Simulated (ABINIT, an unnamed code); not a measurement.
**MgTe (F-43m): one start, several treatments of the self-energy**

Aim: compare treatments of exchange, screening and correlation for the gap of MgTe (F-43m).

Method: LDA and many-body steps on it, plane waves, in ABINIT 10.8.3.

### Step 1. The starting structure

Symmetry: F-43m, No. 216, cubic system. The conventional cell has a = 6.464 Å, b = 6.464 Å, c = 6.464 Å, α = 90.00°, β = 90.00°, γ = 90.00°. Nearest to Mg lie 4 Te at 2.80 Å. Nearest to Te lie 4 Mg at 2.80 Å. Farther neighbours and most contacts between anions are not listed.

The cell and positions are those that the Materials Project relaxed with its own functionals (PBE, PBE+U or r2SCAN), kept fixed. Spin-orbit coupling is left out unless a step names it.

### Step 2. Empty states on the mesh, 4×4×4 mesh, 134 bands

This step: ABINIT 10.8.3; DFT, LDA, plane waves, norm-conserving pseudopotentials.

The sums over transitions need many empty states on a uniform mesh; this step solves for them.

The input, run.abi:

```
acell 3*1.0 Angstrom
rprim 
  -0.000000000000 3.231998823900 3.231998823900
  3.231998823900 -0.000000000000 3.231998823900
  3.231998823900 3.231998823900 -0.000000000000
ntypat 2
znucl 12 52
natom 2
typat 1 2
xred 
  0.000000000000 0.000000000000 0.000000000000
  0.750000000000 0.750000000000 0.750000000000
pp_dirpath "pseudos"
pseudos "Mg.upf, Te.upf"
ecut 38
ngkpt 4 4 4
nshiftk 1
shiftk 0 0 0
kptopt 1
chksymbreak 0
iscf -2
irdden 1
istwfk *1
nband 134
nbdbuf 12
tolwfr 1e-09
nstep 60
prtvol 0
indata_prefix "in"
outdata_prefix "out"
tmpdata_prefix "tmp"
```

Started as:

```bash
> OMP_NUM_THREADS=1 mpirun -n 4 abinit run.abi > log
```

Numbers of over 12 decimals in the logs are rounded to 6 here.

Output:

```text
.Version 10.8.3 of ABINIT. v10.8.2 released Aug 2026.

 Symmetries : space group F-4 3 m (#216); Bravais cF (face-center cubic)
[... echo of the input left out ...]
== DATASET  1 ==================================================================
-   mpi_nproc: 4, omp_nthreads: 1 (-1 if OMP is not activated)

--- !DatasetInfo
iteration_state: {dtset: 1, }
dimensions: {natom: 2, nkpt: 8, mband: 134, nsppol: 1, nspinor: 1, nspden: 1, mpw: 5120, }
cutoff_energies: {ecut:  38.0, pawecutdg:  -1.0, }
[...]
2.53831    2.56428    2.56428    2.56428    2.56710    2.56710    2.59867    2.59867
   2.59867    2.72553    2.79881    2.79881    2.79881    2.90212    2.90213    2.90218
   2.90262    2.90263    2.90274    2.90646    2.93622    2.93656
 prteigrs : prtvol=0 or 1, do not print more k-points.

== END DATASET(S) ==============================================================
================================================================================

 -outvars: echo values of variables after computation  --------
            nband         134
             nkpt           8
          spgroup         216
 [... the other variables as echoed above ...]

 Calculation completed.
```

It took 39 s on 4 MPI ranks of Intel Xeon Platinum 8559C (Emerald Rapids), shared host; peak memory 0.42 GiB.

This step gave:

```yaml
gap: 2.177 eV
k_of_the_valence_top: 0, 0, 0
k_of_the_conduction_bottom: 0, 0, 0
least_direct_gap: 2.177 eV
k_points_computed: 8
lowest_point_of_the_top_converged_band_above_the_valence_top: 72.6985 eV
```

On this mesh the gap is 2.177 eV.

The density comes from a self-consistent run that is not shown.

### Step 3. Screening, 4×4×4 mesh, 57 bands, screening to 114.3 eV

The RPA dielectric matrix is built and inverted for each q.

This step: RPA screening on LDA, plane waves, norm-conserving pseudopotentials.

run.abi, as its differences from that of step 2:

```diff
@@ -20,10 +20,11 @@
 chksymbreak 0
-iscf -2
-irdden 1
 istwfk *1
-nband 134
-nbdbuf 12
-tolwfr 1e-09
-nstep 60
-prtvol 0
+occopt 1
+irdwfk 1
+optdriver 3
+nband 57
+ecuteps 4.2
+inclvkb 2
+awtr 1
+symchi 1
 indata_prefix "in"
```

Output:

```text
.Version 10.8.3 of ABINIT. v10.8.2 released Aug 2026.

 Symmetries : space group F-4 3 m (#216); Bravais cF (face-center cubic)
[... echo of the input left out ...]
== DATASET  1 ==================================================================
-   mpi_nproc: 4, omp_nthreads: 1 (-1 if OMP is not activated)

--- !DatasetInfo
iteration_state: {dtset: 1, }
dimensions: {natom: 2, nkpt: 8, mband: 57, nsppol: 1, nspinor: 1, nspden: 1, mpw: 5120, }
cutoff_energies: {ecut:  38.0, pawecutdg:  -1.0, }
electrons: {nelect:   2.60000000E+01, charge:   0.00000000E+00, occopt:   1.00000000E+00, tsmear:   1.00000000E-02, }

 SCREENING: Calculation of the susceptibility and dielectric matrices

 Based on a program developped by R.W. Godby, V. Olevano, G. Onida, and L. Reining.
 Incorporated in ABINIT by V. Olevano, G.-M. Rignanese, and M. Torrent.
.Using double precision arithmetic ; gwpc =  8

[... cell and pseudopotentials left out ...]
--------------------------------------------------------------------------------

 ==== K-mesh for the wavefunctions ====
 Number of points in the irreducible wedge :     8
[... list of points left out ...]
 Together with 24 symmetry operations and time-reversal symmetry
 yields    64 points in the full Brillouin Zone.

 ==== Q-mesh for the screening function ====
 Number of points in the irreducible wedge :     8
[... list of points left out ...]
 Together with 24 symmetry operations and time-reversal symmetry
 yields    64 points in the full Brillouin Zone.

 setmesh: FFT mesh size selected  =    32x   32x   32
          total number of points  =        32768

 vcoul_init : cutoff-mode = AUXILIARY_FUNCTION
 q-points for optical limit:   1
     1)      0.000010    0.000020    0.000030

- screening: taking advantage of time-reversal symmetry
- Maximum band index for partially occupied states nbvw = 13
- Remaining bands to be divided among processors   nbcw = 44
- Number of bands treated by each node ~11

 Number of electrons calculated from density =   26.0000; Expected =   26.0000
 average of density, n =  0.057060
 r_s =    1.6114
 omega_plasma =   23.0421 [eV]

 calculating chi0 at frequencies [eV] :
  1    0.000000E+00    0.000000E+00
  2    0.000000E+00    2.304211E+01

--------------------------------------------------------------------------------
  q-point number  1        q = ( 0.000000, 0.000000, 0.000000) [r.l.u.]
--------------------------------------------------------------------------------
[... chi0 elements left out ...]
 For q-point:  0.000010 0.000020 0.000030
  dielectric constant =   6.7025
  dielectric constant without local fields =   7.8435

  Average fulfillment of the sum rule on Im[epsilon] for q-point    1 :     41.02  [%]
[... wings left out ...]
  q-point number  2        q = ( 0.250000, 0.000000, 0.000000) [r.l.u.]
--------------------------------------------------------------------------------
[... chi0 elements left out ...]
  Average fulfillment of the sum rule on Im[epsilon] for q-point    2 :     52.79  [%]

 [... 6 further q-points ...]
```

Run time: 14 s. Hardware: 4 MPI ranks; peak memory 0.84 GiB; 53 s of CPU time.

Numbers from this step:

```yaml
eps_infinity_with_local_fields_on_this_mesh_along_the_program_s_q_direction: 6.702
the_same_without_local_fields: 7.843
plasma_frequency: 23.04 eV
plane_waves_in_the_screening_matrix: 169
```

Local fields lower ε∞ by 15 %.

### Step 4. G0W0, Godby-Needs plasmon pole

The self-energy is evaluated for the states that the input lists, and the levels follow from it, in one-shot runs by the linearised quasiparticle equation.

This step: G0W0 on LDA, plane waves, norm-conserving pseudopotentials.

run.abi, as its differences from that of step 3:

```diff
@@ -23,8 +23,15 @@
 irdwfk 1
-optdriver 3
+optdriver 4
 nband 57
+gwcalctyp 0
+ecutsigx 38
+symsigma 1
+nkptgw 1
+kptgw 
+  0.0000000000 0.0000000000 0.0000000000
+bdgw 
+  11 17
 ecuteps 4.2
-inclvkb 2
-awtr 1
-symchi 1
+irdscr 1
+ppmodel 1
 indata_prefix "in"
```

Output:

```text
.Version 10.8.3 of ABINIT. v10.8.2 released Aug 2026.

 Symmetries : space group F-4 3 m (#216); Bravais cF (face-center cubic)
[... echo of the input left out ...]
== DATASET  1 ==================================================================
-   mpi_nproc: 4, omp_nthreads: 1 (-1 if OMP is not activated)

--- !DatasetInfo
iteration_state: {dtset: 1, }
dimensions: {natom: 2, nkpt: 8, mband: 57, nsppol: 1, nspinor: 1, nspden: 1, mpw: 5120, }
cutoff_energies: {ecut:  38.0, pawecutdg:  -1.0, }
electrons: {nelect:   2.60000000E+01, charge:   0.00000000E+00, occopt:   1.00000000E+00, tsmear:   1.00000000E-02, }

 SIGMA: Calculation of the GW corrections

 Based on a program developped by R.W. Godby, V. Olevano, G. Onida, and L. Reining.
 Incorporated in ABINIT by V. Olevano, G.-M. Rignanese, and M. Torrent.
.Using double precision arithmetic ; gwpc =  8

[... cell and pseudopotentials left out ...]
--------------------------------------------------------------------------------

 ==== K-mesh for the wavefunctions ====
 Number of points in the irreducible wedge :     8
[... list of points left out ...]
 Together with 24 symmetry operations and time-reversal symmetry
 yields    64 points in the full Brillouin Zone.

 ==== Q-mesh for screening function ====
 Number of points in the irreducible wedge :     8
[... list of points left out ...]
 Together with 24 symmetry operations and time-reversal symmetry
 yields    64 points in the full Brillouin Zone.

 vcoul_init : cutoff-mode = AUXILIARY_FUNCTION
 q-points for optical limit:   1
     1)      0.000010    0.000020    0.000030
 setmesh: FFT mesh size selected  =    48x   48x   48
          total number of points  =       110592

 Number of electrons calculated from density =   26.0000; Expected =   26.0000
 average of density, n =  0.057060
 r_s =    1.6114
 omega_plasma =   23.0421 [eV]

 === KS Band Gaps ===
  >>>> For spin  1
   Minimum direct gap =   2.1769 [eV], located at k-point      :   0.0000  0.0000  0.0000
   Fundamental gap    =   2.1769 [eV], Top of valence bands at :   0.0000  0.0000  0.0000
                                       Bottom of conduction at :   0.0000  0.0000  0.0000
 SIGMA fundamental parameters:
 PLASMON POLE MODEL  1
 number of plane-waves for SigmaX                 5029
 number of plane-waves for SigmaC and W            169
 number of plane-waves for wavefunctions          5029
 number of bands                                    57
 number of independent spin polarizations            1
 number of spinorial components                      1
 number of k-points in IBZ                           8
 number of q-points in IBZ                           8
 number of symmetry operations                      24
 number of k-points in BZ                           64
 number of q-points in BZ                           64
 number of frequencies for dSigma/dE                 9
 frequency step for dSigma/dE [eV]                0.25
 number of omega for Sigma on real axis              0
 max omega for Sigma on real axis  [eV]           0.00
 zcut for avoiding poles [eV]                     0.10

 EPSILON^-1 parameters (SCR file):
 dimension of the eps^-1 matrix on file            169
 dimension of the eps^-1 matrix used               169
 number of plane-waves for wavefunctions          5029
 number of bands                                    57
 number of q-points in IBZ                           8
 number of frequencies                               2
 number of real frequencies                          1
 number of imag frequencies                          1

 matrix elements of self-energy operator (all in [eV])

 Perturbative Calculation

--- !SelfEnergy_ee
iteration_state: {dtset: 1, }
kpoint     : [   0.000,    0.000,    0.000, ]
spin       : 1
KS_gap     :    2.177
QP_gap     :    3.742
Delta_QP_KS:    1.565
data: !SigmaeeData |
     Band     E0 <VxcDFT>   SigX SigC(E0)      Z dSigC/dE  Sig(E)    E-E0       E
       11   1.467 -12.024 -14.958   1.832   0.786  -0.272 -12.891  -0.866   0.601
       12   1.467 -12.024 -14.958   1.832   0.786  -0.272 -12.891  -0.866   0.601
       13   1.467 -12.024 -14.958   1.832   0.786  -0.272 -12.891  -0.866   0.601
       14   3.644  -9.878  -5.995  -3.019   0.808  -0.237  -9.180   0.699   4.343
       15   6.878  -9.214  -4.419  -3.624   0.796  -0.257  -8.283   0.931   7.809
       16   6.878  -9.214  -4.419  -3.624   0.796  -0.257  -8.283   0.931   7.809
       17   6.878  -9.214  -4.419  -3.624   0.796  -0.257  -8.283   0.931   7.809

== END DATASET(S) ==============================================================
================================================================================

 -outvars: echo values of variables after computation  --------
           etotal      0.0000000000E+00
            nband          57
             nkpt           8
          spgroup         216
 [... the other variables as echoed above ...]

 Calculation completed.
```

Run time: 3.7 s. Hardware: 4 MPI ranks; peak memory 0.66 GiB; 14 s of CPU time.

Numbers from this step:

| Property | Result |
| --- | --- |
| G0W0 gap on the points computed | 3.742 eV |
| starting gap on the mesh | 2.177 eV |
| k of the valence top | 0, 0, 0 |
| k of the conduction bottom | 0, 0, 0 |
| Z at the valence top | 0.786 |
| Z at the conduction bottom | 0.808 |
| least direct G0W0 gap on the computed points | 3.742 eV |

The gap on the mesh goes from 2.18 eV to 3.74 eV, a correction of +1.56 eV.

### Step 5. G0W0, von der Linden-Horsch plasmon pole

run.abi, as its differences from that of step 4:

```diff
@@ -35,3 +35,3 @@
 irdscr 1
-ppmodel 1
+ppmodel 3
 indata_prefix "in"
```

Output:

```text
.Version 10.8.3 of ABINIT. v10.8.2 released Aug 2026.

 Symmetries : space group F-4 3 m (#216); Bravais cF (face-center cubic)
[... echo of the input left out ...]
== DATASET  1 ==================================================================
-   mpi_nproc: 4, omp_nthreads: 1 (-1 if OMP is not activated)

--- !DatasetInfo
iteration_state: {dtset: 1, }
dimensions: {natom: 2, nkpt: 8, mband: 57, nsppol: 1, nspinor: 1, nspden: 1, mpw: 5120, }
cutoff_energies: {ecut:  38.0, pawecutdg:  -1.0, }
electrons: {nelect:   2.60000000E+01, charge:   0.00000000E+00, occopt:   1.00000000E+00, tsmear:   1.00000000E-02, }

 SIGMA: Calculation of the GW corrections

 Based on a program developped by R.W. Godby, V. Olevano, G. Onida, and L. Reining.
 Incorporated in ABINIT by V. Olevano, G.-M. Rignanese, and M. Torrent.
.Using double precision arithmetic ; gwpc =  8

[... cell and pseudopotentials left out ...]
--------------------------------------------------------------------------------

 ==== K-mesh for the wavefunctions ====
 Number of points in the irreducible wedge :     8
[... list of points left out ...]
 Together with 24 symmetry operations and time-reversal symmetry
 yields    64 points in the full Brillouin Zone.

 ==== Q-mesh for screening function ====
 Number of points in the irreducible wedge :     8
[... list of points left out ...]
 Together with 24 symmetry operations and time-reversal symmetry
 yields    64 points in the full Brillouin Zone.

 vcoul_init : cutoff-mode = AUXILIARY_FUNCTION
 q-points for optical limit:   1
     1)      0.000010    0.000020    0.000030
 setmesh: FFT mesh size selected  =    48x   48x   48
          total number of points  =       110592

 Number of electrons calculated from density =   26.0000; Expected =   26.0000
[...]
number of q-points in BZ                           64
 number of frequencies for dSigma/dE                 9
 frequency step for dSigma/dE [eV]                0.25
 number of omega for Sigma on real axis              0
 max omega for Sigma on real axis  [eV]           0.00
 zcut for avoiding poles [eV]                     0.10

 EPSILON^-1 parameters (SCR file):
 dimension of the eps^-1 matrix on file            169
 dimension of the eps^-1 matrix used               169
 number of plane-waves for wavefunctions          5029
 number of bands                                    57
 number of q-points in IBZ                           8
 number of frequencies                               2
 number of real frequencies                          1
 number of imag frequencies                          1

 matrix elements of self-energy operator (all in [eV])

 Perturbative Calculation

--- !SelfEnergy_ee
iteration_state: {dtset: 1, }
kpoint     : [   0.000,    0.000,    0.000, ]
spin       : 1
KS_gap     :    2.177
QP_gap     :    3.850
Delta_QP_KS:    1.673
data: !SigmaeeData |
     Band     E0 <VxcDFT>   SigX SigC(E0)      Z dSigC/dE  Sig(E)    E-E0       E
       11   1.467 -12.024 -14.958   1.514   0.862  -0.160 -13.248  -1.224   0.243
       12   1.467 -12.024 -14.958   1.514   0.862  -0.160 -13.248  -1.224   0.243
       13   1.467 -12.024 -14.958   1.514   0.862  -0.160 -13.248  -1.224   0.243
       14   3.644  -9.878  -5.995  -3.374   0.880  -0.137  -9.430   0.449   4.093
       15   6.878  -9.214  -4.419  -3.930   0.877  -0.140  -8.456   0.758   7.636
       16   6.878  -9.214  -4.419  -3.930   0.877  -0.140  -8.456   0.758   7.636
       17   6.878  -9.214  -4.419  -3.930   0.877  -0.140  -8.456   0.758   7.636

== END DATASET(S) ==============================================================
================================================================================

 -outvars: echo values of variables after computation  --------
           etotal      0.0000000000E+00
            nband          57
             nkpt           8
          spgroup         216
 [... the other variables as echoed above ...]

 Calculation completed.
```

Run time: 3.3 s. Hardware: 4 MPI ranks; peak memory 0.64 GiB.

This step gave:

```
G0W0 gap on the points computed              : 3.85 eV
starting gap on the mesh                     : 2.177 eV
k of the valence top                         : 0, 0, 0
k of the conduction bottom                   : 0, 0, 0
Z at the valence top                         : 0.862
Z at the conduction bottom                   : 0.88
least direct G0W0 gap on the computed points : 3.85 eV
```

Against G0W0 in ABINIT (4×4×4 mesh, 57 bands, screening to 114.3 eV, Godby-Needs plasmon pole), the gap moves by +0.108 eV.

### Step 6. G0W0, Hybertsen-Louie plasmon pole

run.abi, as its differences from that of step 5:

```diff
@@ -35,3 +35,3 @@
 irdscr 1
-ppmodel 3
+ppmodel 2
 indata_prefix "in"
```

Output:

```text
.Version 10.8.3 of ABINIT. v10.8.2 released Aug 2026.

 Symmetries : space group F-4 3 m (#216); Bravais cF (face-center cubic)
[... echo of the input left out ...]
== DATASET  1 ==================================================================
-   mpi_nproc: 4, omp_nthreads: 1 (-1 if OMP is not activated)

--- !DatasetInfo
iteration_state: {dtset: 1, }
dimensions: {natom: 2, nkpt: 8, mband: 57, nsppol: 1, nspinor: 1, nspden: 1, mpw: 5120, }
cutoff_energies: {ecut:  38.0, pawecutdg:  -1.0, }
[...]
15   6.878  -9.214  -4.419  -3.858   0.865  -0.155  -8.403   0.810   7.688
       16   6.878  -9.214  -4.419  -3.858   0.865  -0.155  -8.403   0.810   7.688
       17   6.878  -9.214  -4.419  -3.858   0.865  -0.155  -8.403   0.810   7.688

== END DATASET(S) ==============================================================
================================================================================

 -outvars: echo values of variables after computation  --------
           etotal      0.0000000000E+00
            nband          57
             nkpt           8
          spgroup         216
 [... the other variables as echoed above ...]

 Calculation completed.
```

The job ended after 3.7 s (4 MPI ranks; peak memory 0.65 GiB; 14 s of CPU time).

This step gave:

```yaml
g0w0_gap_on_the_points_computed: 3.786 eV
starting_gap_on_the_mesh: 2.177 eV
k_of_the_valence_top: 0, 0, 0
k_of_the_conduction_bottom: 0, 0, 0
least_direct_g0w0_gap_on_the_computed_points: 3.786 eV
```

Against G0W0 in ABINIT (4×4×4 mesh, 57 bands, screening to 114.3 eV, Godby-Needs plasmon pole), the gap moves by +0.044 eV.

(Continued in part 2 of 2.)

[Paths, hosts, dates, memory and timing lines, banners, echoed tables and standing remarks are left out of the program output.]

[Logs are printed without paths, hosts, clocks, repeated set-up lines and the standing remarks that a program may print on its own settings, such as how far it seeks lower states.]

[Runs of the session that timed out or met a known fault of the program may be left out.]

[Hosts, paths, dates, database ids (printed as entryN), source tags and the programs' standing remarks are cut or masked in the printed files.]

[G0W0 gaps are taken among the corrected bands and points alone; a level outside them can change the order at an edge.]

[Where the unnamed code stands beside ABINIT at settings called matched, ABINIT's density can come from a denser mesh and the files from another edition; pairs whose starting gaps differed by over 0.03 eV were left out, so agreement reads better than it is.]
